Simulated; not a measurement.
# Be_Li in LiF (Fm-3m), charge +1

How does the lattice of LiF (Fm-3m) respond to Be_Li at charge +1, and which states lie at the filling edge? The model is a cell of 54 host atoms with 1 Li taken out and 1 Be put in.

Method: plane-wave PAW DFT, PBEsol; relaxation and single points of a defect supercell at fixed charge in a uniform background.

## Step 1: Set-up

The cell holds 54 atoms: 26 Li, 27 F and 1 Be. Cell: a = 8.499 Å, b = 8.499 Å, c = 8.499 Å, α = 60.0°, β = 60.0°, γ = 60.0°. It derives from LiF (space group Fm-3m). Nearest the centre at fractional (0.667, 0.667, 0.333): Be51 at 0.00 Å, F28 at 2.00 Å, F34 at 2.00 Å, F32 at 2.00 Å, F44 at 2.00 Å, F46 at 2.00 Å, F50 at 2.00 Å, Li13 at 2.83 Å. The cell carries charge +1.

Known beforehand: the electronic dielectric constant, 2.09, and the static one, 9.46, from a response run on this crystal (DFPT, PBEsol) at that run's own cell.

The cell's shortest repeat is 8.5 Å.

## Step 2: Geometry, PBEsol

Random displacements of about 0.05 Å break the site symmetry at the start, so that the relaxation can reach a distorted minimum if there is one. Forces are taken at one point at (¼, ¼, ¼). The cell holds 1 electron fewer than the neutral one, with a uniform background that keeps it neutral on the whole.

qp1.relax/input.yaml reads:

```yaml
crystal:
  lattice:
    - [0.0, 6.00988155, 6.00988155]
    - [6.00988155, 0.0, 6.00988155]
    - [6.00988155, 6.00988155, 0.0]
  atoms:
    - { symbol: Li, position: [0.0, 0.0, 0.0] }
    - { symbol: F, position: [0.16666667, 0.16666667, 0.16666667] }
    - { symbol: Li, position: [0.0, 0.0, 0.33333333] }
    - { symbol: F, position: [0.16666667, 0.16666667, 0.5] }
    - { symbol: Li, position: [0.0, 0.0, 0.66666667] }
    - { symbol: F, position: [0.16666667, 0.16666667, 0.83333333] }
    - { symbol: Li, position: [0.0, 0.33333333, 0.0] }
    - { symbol: F, position: [0.16666667, 0.5, 0.16666667] }
    - { symbol: Li, position: [0.0, 0.33333333, 0.33333333] }
    - { symbol: F, position: [0.16666667, 0.5, 0.5] }
    - { symbol: Li, position: [0.0, 0.33333333, 0.66666667] }
    - { symbol: F, position: [0.16666667, 0.5, 0.83333333] }
    - { symbol: Li, position: [0.0, 0.66666667, 0.0] }
    - { symbol: F, position: [0.16666667, 0.83333333, 0.16666667] }
    - { symbol: Li, position: [0.0, 0.66666667, 0.33333333] }
    - { symbol: F, position: [0.16666667, 0.83333333, 0.5] }
    - { symbol: Li, position: [0.0, 0.66666667, 0.66666667] }
    - { symbol: F, position: [0.16666667, 0.83333333, 0.83333333] }
    - { symbol: Li, position: [0.33333333, 0.0, 0.0] }
    - { symbol: F, position: [0.5, 0.16666667, 0.16666667] }
    - { symbol: Li, position: [0.33333333, 0.0, 0.33333333] }
    - { symbol: F, position: [0.5, 0.16666667, 0.5] }
    - { symbol: Li, position: [0.33333333, 0.0, 0.66666667] }
    - { symbol: F, position: [0.5, 0.16666667, 0.83333333] }
    - { symbol: Li, position: [0.33333333, 0.33333333, 0.0] }
    - { symbol: F, position: [0.5, 0.5, 0.16666667] }
    - { symbol: Li, position: [0.33333333, 0.33333333, 0.33333333] }
    - { symbol: F, position: [0.5, 0.5, 0.5] }
    - { symbol: Li, position: [0.33333333, 0.33333333, 0.66666667] }
    - { symbol: F, position: [0.5, 0.5, 0.83333333] }
    - { symbol: Li, position: [0.33333333, 0.66666667, 0.0] }
    - { symbol: F, position: [0.5, 0.83333333, 0.16666667] }
    - { symbol: Li, position: [0.33333333, 0.66666667, 0.33333333] }
    - { symbol: F, position: [0.5, 0.83333333, 0.5] }
    - { symbol: Li, position: [0.33333333, 0.66666667, 0.66666667] }
    - { symbol: F, position: [0.5, 0.83333333, 0.83333333] }
    - { symbol: Li, position: [0.66666667, 0.0, 0.0] }
    - { symbol: F, position: [0.83333333, 0.16666667, 0.16666667] }
    - { symbol: Li, position: [0.66666667, 0.0, 0.33333333] }
    - { symbol: F, position: [0.83333333, 0.16666667, 0.5] }
    - { symbol: Li, position: [0.66666667, 0.0, 0.66666667] }
    - { symbol: F, position: [0.83333333, 0.16666667, 0.83333333] }
    - { symbol: Li, position: [0.66666667, 0.33333333, 0.0] }
    - { symbol: F, position: [0.83333333, 0.5, 0.16666667] }
    - { symbol: Li, position: [0.66666667, 0.33333333, 0.33333333] }
    - { symbol: F, position: [0.83333333, 0.5, 0.5] }
    - { symbol: Li, position: [0.66666667, 0.33333333, 0.66666667] }
    - { symbol: F, position: [0.83333333, 0.5, 0.83333333] }
    - { symbol: Li, position: [0.66666667, 0.66666667, 0.0] }
    - { symbol: F, position: [0.83333333, 0.83333333, 0.16666667] }
    - { symbol: Be, position: [0.66666667, 0.66666667, 0.33333333] }
    - { symbol: F, position: [0.83333333, 0.83333333, 0.5] }
    - { symbol: Li, position: [0.66666667, 0.66666667, 0.66666667] }
    - { symbol: F, position: [0.83333333, 0.83333333, 0.83333333] }
  host:
    repeats: [3, 3, 3]
    atoms:
      - { symbol: Li, position: [0.0, 0.0, 0.0] }
      - { symbol: F, position: [0.5, 0.5, 0.5] }
total_charge: 1
basis:
  ecutwfc: 420
  xc_grid: 2
hamiltonian:
  xc: pbesol
  pseudopotentials: { kind: paw, paw: { folder: soft_1 }, xc_functional: pbe }
kpoints:
  mp_grid: { grid: [1, 1, 1], shift: [0.25, 0.25, 0.25] }
scf:
  occupations: { method: fixed }
  max_iter: 100
output:
  forces: true
  charged_corrections:
    epsilon: 2.09
    static_epsilon: 9.46
    defect_position: [0.666667, 0.666667, 0.333333]
relax:
  f_tol: 0.02
  max_steps: 80
  random_displacement: { amplitude: 0.05, seed: 861 }
checkpoint:
  write: "../qp1.relax.run"
  compress: false
  write_wavefunctions: true
  write_every: 100000
```

Command:

```sh
dft run input.yaml --threads 4 --pin off --max-ram 7536MiB --backend cpu --events-out ev --progress --plain --runs-dir out
```

Numbers of over 12 decimals in the logs are rounded to 6 here.

Output:

```text
[... repeated set-up lines and file paths are left out, and long positions are rounded to six places ...]
Engine: dft, aarch64-unknown-linux-gnu
Pseudopotentials: kind: paw
Pseudopotential: Li, paw, valence charge 3, recommended cutoff 420 eV (normal), soft_1/Li.paw
Pseudopotential: F, paw, valence charge 7, recommended cutoff 420 eV (normal), soft_1/F.paw
Pseudopotential: Be, paw, valence charge 2, recommended cutoff 420 eV (normal), soft_1/Be.paw
Functional definition: PBEsol
  exchange = pbesol_x
  correlation = pbesol_c
Crystal: 54 atoms, lattice volume = 434.138 Å³
Basis set: ecut = 420 eV, 8441 PW (Γ), exchange–correlation on 120×120×120 points (8 copies of the dense FFT grid, shifted against one another)
Bands: 188, of which v1, the nominal top of the filled ones, is band 134 counted from 1 (133 counted from 0)
Symmetry: 1 space group operations
k-points: 1
Non-local potential: Li, projectors of the file, l = 0: 3, l = 1: 2, l = 2: 1
Non-local potential: F, projectors of the file, l = 0: 2, l = 1: 2, l = 2: 1
Non-local potential: Be, projectors of the file, l = 0: 2, l = 1: 2, l = 2: 1
PAW form: soft (Blöchl's): semilocal exchange-correlation on the pseudo side does not see the compensation charge
PAW frozen core: F, regenerated for the run's functional, and the local potential with it (the file was generated under x = pbe(κ = 0.804, μ = 0.219515), c = pbe(β = 0.066725))
PAW frozen core: Be, regenerated for the run's functional, and the local potential with it (the file was generated under x = pbe(κ = 0.804, μ = 0.219515), c = pbe(β = 0.066725))
PAW one-centre angular grid: Li, 110 points (default); XC on 64 Gauss nodes
PAW one-centre angular grid: F, 110 points (default); XC on 64 Gauss nodes
PAW one-centre angular grid: Be, 110 points (default); XC on 64 Gauss nodes
Initial density: superposition of atomic densities (chi_scale 0.1, normalization cell, long waves kept (reshape's long-wave potential 0.13 eV rms))
Initial wavefunctions: pseudopotential atomic-orbital guess
Functional: x = pbesol(κ = 0.804, μ = 0.123457), c = pbesol(β = 0.046)
SCF iter   1: F=—  HF=-27066.444211 eV  |F-HF|=—  |Δ(HF+E_count)|=         —  Δρ=6.13e-2  dr2=1.25e1  ethr=3.10e-3  ⟨swp⟩=5.0  Hψ=573  notcnv=0  defer=45
preconditioner: auto → Resta (q_TF=auto, 2.518 Å⁻¹)  ε∞=2.8  [insulator: Δε(μ)=8.041 eV  Ē_g=19.705 eV  n_scr=112 (ndim 8)  ℏωp=26.2 eV  f_vac=0.000  ε∞_Penn≈2.8]
SCF iter   2: F=—  HF=-27066.995135 eV  |F-HF|=—  |Δ(HF+E_count)|=   5.51e-1  Δρ=3.46e-2  dr2=4.02e0  ethr=3.10e-3  ⟨swp⟩=3.0  Hψ=283  notcnv=0  defer=48
SCF iter   3: F=—  HF=-27067.423917 eV  |F-HF|=—  |Δ(HF+E_count)|=   4.29e-1  Δρ=1.91e-2  dr2=8.90e-1  ethr=1.50e-3  ⟨swp⟩=4.0  Hψ=262  notcnv=0  defer=52
SCF iter   4: F=—  HF=-27067.176969 eV  |F-HF|=—  |Δ(HF+E_count)|=   2.47e-1  Δρ=2.59e-3  dr2=2.10e-2  ethr=3.32e-4  ⟨swp⟩=3.0  Hψ=308  notcnv=0  defer=52
SCF iter   5: F=—  HF=-27067.187897 eV  |F-HF|=—  |Δ(HF+E_count)|=   1.09e-2  Δρ=1.12e-3  dr2=3.38e-3  ethr=7.85e-6  ⟨swp⟩=3.0  Hψ=248  notcnv=0  defer=52
SCF iter   6: F=—  HF=-27067.187753 eV  |F-HF|=—  |Δ(HF+E_count)|=   1.44e-4  Δρ=3.88e-4  dr2=3.99e-4  ethr=1.26e-6  ⟨swp⟩=2.0  Hψ=293  notcnv=0  defer=52
SCF iter   7: F=—  HF=-27067.187742 eV  |F-HF|=—  |Δ(HF+E_count)|=   1.07e-5  Δρ=6.06e-5  dr2=1.40e-5  ethr=1.49e-7  ⟨swp⟩=2.0  Hψ=238  notcnv=0  defer=52
SCF iter   8: F=-27067.187748 eV  HF=-27067.187751 eV  |F-HF|=3.42e-6  |Δ(HF+E_count)|=   8.95e-6  Δρ=4.20e-5  dr2=4.44e-6  ethr=3.73e-9  ⟨swp⟩=3.0  Hψ=460  notcnv=0
SCF 1 converged in 8 iterations: F = -27067.187748 eV  dr2 = 4.44e-6
  greatest PAW one-centre occupation: 1.000 electrons in one spin orbital (limit 2), on the Li atom at site 34 (counted from 0), in its partial waves of l = 0
relax step   1: F+E_penalty+E_count = -27067.18774776 eV  Δ(F+E_penalty+E_count) = +0.000e0 eV  max|allowed force component| = 1.985e0 eV/Å  Δτ_max = 0.0000 Å  (8 SCF iters, dr2 threshold 1.00e-5 eV, accepted)
[... the SCF cycles and remarks between the steps are left out from here to the last step ...]
relax step   2: F+E_penalty+E_count = -27068.26511448 eV  Δ(F+E_penalty+E_count) = -1.077e0 eV  max|allowed force component| = 1.093e0 eV/Å  Δτ_max = 0.1247 Å  (5 SCF iters, dr2 threshold 1.00e-4 eV, accepted)
relax step   3: F+E_penalty+E_count = -27068.72208182 eV  Δ(F+E_penalty+E_count) = -4.570e-1 eV  max|allowed force component| = 1.435e-1 eV/Å  Δτ_max = 0.1091 Å  (5 SCF iters, dr2 threshold 7.47e-5 eV, accepted)
relax step   4: F+E_penalty+E_count = -27068.74619865 eV  Δ(F+E_penalty+E_count) = -2.412e-2 eV  max|allowed force component| = 6.525e-2 eV/Å  Δτ_max = 0.0299 Å  (7 SCF iters, dr2 threshold 1.29e-6 eV, accepted)
SCF iter   1: F=—  HF=-27068.748674 eV  |F-HF|=—  |Δ(HF+E_count)|=         —  Δρ=1.09e-3  dr2=2.57e-3  ethr=7.68e-6  ⟨swp⟩=5.0  Hψ=374  notcnv=0  defer=52
SCF iter   2: F=—  HF=-27068.748867 eV  |F-HF|=—  |Δ(HF+E_count)|=   1.92e-4  Δρ=5.43e-4  dr2=6.98e-4  ethr=9.60e-7  ⟨swp⟩=1.0  Hψ=196  notcnv=0  defer=52
SCF iter   3: F=—  HF=-27068.748996 eV  |F-HF|=—  |Δ(HF+E_count)|=   1.30e-4  Δρ=1.71e-4  dr2=8.22e-5  ethr=2.60e-7  ⟨swp⟩=2.0  Hψ=256  notcnv=0  defer=46
SCF iter   4: F=—  HF=-27068.749220 eV  |F-HF|=—  |Δ(HF+E_count)|=   2.23e-4  Δρ=3.36e-5  dr2=3.59e-6  ethr=3.07e-8  ⟨swp⟩=2.0  Hψ=251  notcnv=0  defer=45
SCF iter   5: F=—  HF=-27068.749220 eV  |F-HF|=—  |Δ(HF+E_count)|=   3.97e-7  Δρ=9.49e-6  dr2=2.45e-7  ethr=1.34e-9  ⟨swp⟩=2.0  Hψ=237  notcnv=0  defer=45
SCF iter   6: F=—  HF=-27068.749220 eV  |F-HF|=—  |Δ(HF+E_count)|=   3.82e-8  Δρ=6.49e-6  dr2=1.01e-7  ethr=3.73e-11  ⟨swp⟩=4.0  Hψ=478  notcnv=0
SCF iter   7: F=-27068.749220 eV  HF=-27068.749220 eV  |F-HF|=7.17e-10  |Δ(HF+E_count)|=   2.11e-8  Δρ=6.34e-7  dr2=1.26e-9  ethr=3.73e-11  ⟨swp⟩=3.0  Hψ=430  notcnv=0
SCF 5 converged in 7 iterations: F = -27068.749220 eV  dr2 = 1.26e-9
relax step   5: F+E_penalty+E_count = -27068.74922028 eV  Δ(F+E_penalty+E_count) = -3.022e-3 eV  max|allowed force component| = 1.860e-2 eV/Å  Δτ_max = 0.0078 Å  (7 SCF iters, accepted)
NSCF: frozen V_eff on 1 k-points
the band table was solved once a step of the walk had ended and its energy, with any forces and stress, was formed, with the checks that follow a solve (919 applications of the Hamiltonian). They found nothing against the state; [...]
SCF converged after 7 iterations
Free energy (F): -27068.749220 eV
Harris-Foulkes:  -27068.749220 eV  (|F-HF|=7.17e-10)
Internal energy: -27068.749220 eV  (E = F + TS)
E sigma→0 (E₀):  -27068.749220 eV
Fermi energy:    1.041942 eV
--- Per-component energies (eV) ---
  E_band       = -3058.623335
  E_kinetic    = 5813.686563
  E_local      = -17484.236464  (includes V_loc(G=0)·N_el)
  E_nonlocal   = 1860.150680
  E_hartree    = 6069.583029
  E_xc         = -2319.682026
  E_vxc        = -2991.166728  (∫ρ·V_xc dr)
  E_paw        = -5996.819855  (= ΣΔE_a)
  E_vpaw       = -2396.250324  (= ΣTr[D̂ρ^β])
  E_aug_tail   = 0.026450  (compensation charges beyond the density's cutoff)
  E_ewald      = -15012.613081
  E_core_change = 1.155483  (= ΣΔE_core)
  E_smearing   = -0.000000  (= −TS)
  E_closure    = -0.000000  (closes the sum)
  E_deformation_potential = 15.722840  (in the stress; not in F)
  Σ components = -27068.749220   (vs F -27068.749220, Δ=0.00e0)
--- Forces (eV/Å), atoms counted from 1 ---
  atom   1  Li    -0.00044963    -0.00009025    -0.00173689
  atom   2  F      0.00070552     0.00050078     0.00011254
  [... 25 atoms left out ...]
  atom  28  F     -0.01859527    -0.00957671     0.00032048
  [... 3 atoms left out ...]
  atom  32  F     -0.01235334     0.00238785    -0.00946921
  [... 1 atom left out ...]
  atom  34  F     -0.00062438     0.01334769     0.01850007
  atom  35  Li     0.00277995     0.00013505    -0.00259827
  [... 8 atoms left out ...]
  atom  44  F      0.00236818    -0.01133617    -0.01606668
  [... 1 atom left out ...]
  atom  46  F      0.01289074    -0.00108823     0.00909022
  atom  47  Li     0.00078836     0.00249323    -0.00273211
  [... 2 atoms left out ...]
  atom  50  F      0.01597157     0.00940702    -0.00294821
  atom  51  Be    -0.00093700    -0.00190214     0.00102761
  [... 1 atom left out ...]
  atom  53  Li     0.00204406     0.00138362    -0.00474413
  [... 1 atom left out ...]
  max |Σ_I F_I| component: 5.16e-6 eV/Å
--- Charged-cell corrections in eV (Makov–Payne, q = +1.000 e, ε = 9.460) ---
  F (periodic)     = -27068.749220  (uncorrected; the corrections below are reported, never added to it)
  E_corr1          = +0.290309  (monopole, q²α_M/2εL)
  F Makov-Payne    = -27068.458911  (F + E_corr1; no measured alignment; for a localised charge, not one spread in a band: unchecked)
  no potential alignment in this run, which stands beside a crystal: run the host's input off dft write-host-input, and read the two finished runs by dft place-levels (neither reads a slab, a wire or a sheet, whose cell leaves a vacuum)
--- Band table (eV) ---
  k-point 0: bands = ["-39.1926", "-39.1644", "-39.1638", "-39.1637", [... 180 left out ...] "18.2845", "18.4460", "18.4466", "18.6618"]
--- Relaxed structure (5 steps of the walk, 5 accepted, 0 SCFs on fresh bases) ---
  F+E_penalty+E_count = -27068.74922028 eV   max|allowed force component| = 1.860e-2 eV/Å
  atoms:
    - { symbol: Li, position: [0.003883, 0.002948, -0.002880] }
    - { symbol: F, position: [0.166865, 0.165955, 0.166350] }
    [... 25 atoms left out ...]
    - { symbol: F, position: [0.517806, 0.517086, 0.483415] }
    [... 3 atoms left out ...]
    - { symbol: F, position: [0.517777, 0.815268, 0.185103] }
    [... 1 atom left out ...]
    - { symbol: F, position: [0.517522, 0.814889, 0.483166] }
    - { symbol: Li, position: [0.330132, 0.665960, 0.670840] }
    [... 8 atoms left out ...]
    - { symbol: F, position: [0.816179, 0.516973, 0.185061] }
    [... 1 atom left out ...]
    - { symbol: F, position: [0.815869, 0.516732, 0.483065] }
    - { symbol: Li, position: [0.666881, 0.329217, 0.670855] }
    [... 2 atoms left out ...]
    - { symbol: F, position: [0.815957, 0.814947, 0.184816] }
    - { symbol: Be, position: [0.666793, 0.665877, 0.334335] }
    [... 1 atom left out ...]
    - { symbol: Li, position: [0.666990, 0.666019, 0.670870] }
    [... 1 atom left out ...]
```

Wall time 18 s (4 threads of Arm Neoverse V1, shared host); peak memory 0.8 GiB.

The steps of the relaxation:

```csv
step,energy less that of the first step (eV),largest force component (eV/Å)
1,0.0000,1.9846
2,-1.0774,1.0930
3,-1.5343,0.1435
4,-1.5585,0.0653
5,-1.5615,0.0186
```

The atoms that moved most (Å, from the sites as typed, ahead of the random displacement, the mean shift of all atoms taken out):

```
atom      dx      dy      dz  length
 F28   0.002   0.001   0.213   0.213
 F46  -0.002  -0.213  -0.001   0.213
 F34  -0.213  -0.002  -0.002   0.213
 F44   0.212   0.001   0.002   0.212
 F50  -0.002  -0.001  -0.212   0.212
 F32   0.002   0.212   0.001   0.212
Li11   0.000   0.045   0.000   0.045
Li29   0.000   0.000  -0.045   0.045
```

The largest force component ends at 0.0186 eV/Å, within the tolerance of 0.02 eV/Å. The energy fell by 1.56 eV, counted from the randomly displaced start.

Neighbours of Be51 at the end:

```
atom  distance (Å)
 F28         1.790
 F46         1.790
 F34         1.790
 F44         1.792
 F50         1.792
 F32         1.792
Li35         2.861
Li47         2.861
 Li9         2.862
Li53         2.862
Li21         2.862
Li15         2.862
Li45         2.862
Li39         2.862
Li33         2.862
Li37         2.862
```

[end of part 1 of 2]

[Logs are printed without paths, hosts, clocks, repeated set-up lines and the standing remarks that a program may print on its own settings, such as how far it seeks lower states.]

[Hosts, paths, dates, database ids (printed as entryN), source tags and the programs' standing remarks are cut or masked in the printed files.]

[A defect's name tells the site on which it was built; relaxed atoms can leave that site.]

[For some hosts the program warned that the k-mesh of the response run may be too coarse for force constants and the static dielectric constant; such warnings are not shown here.]
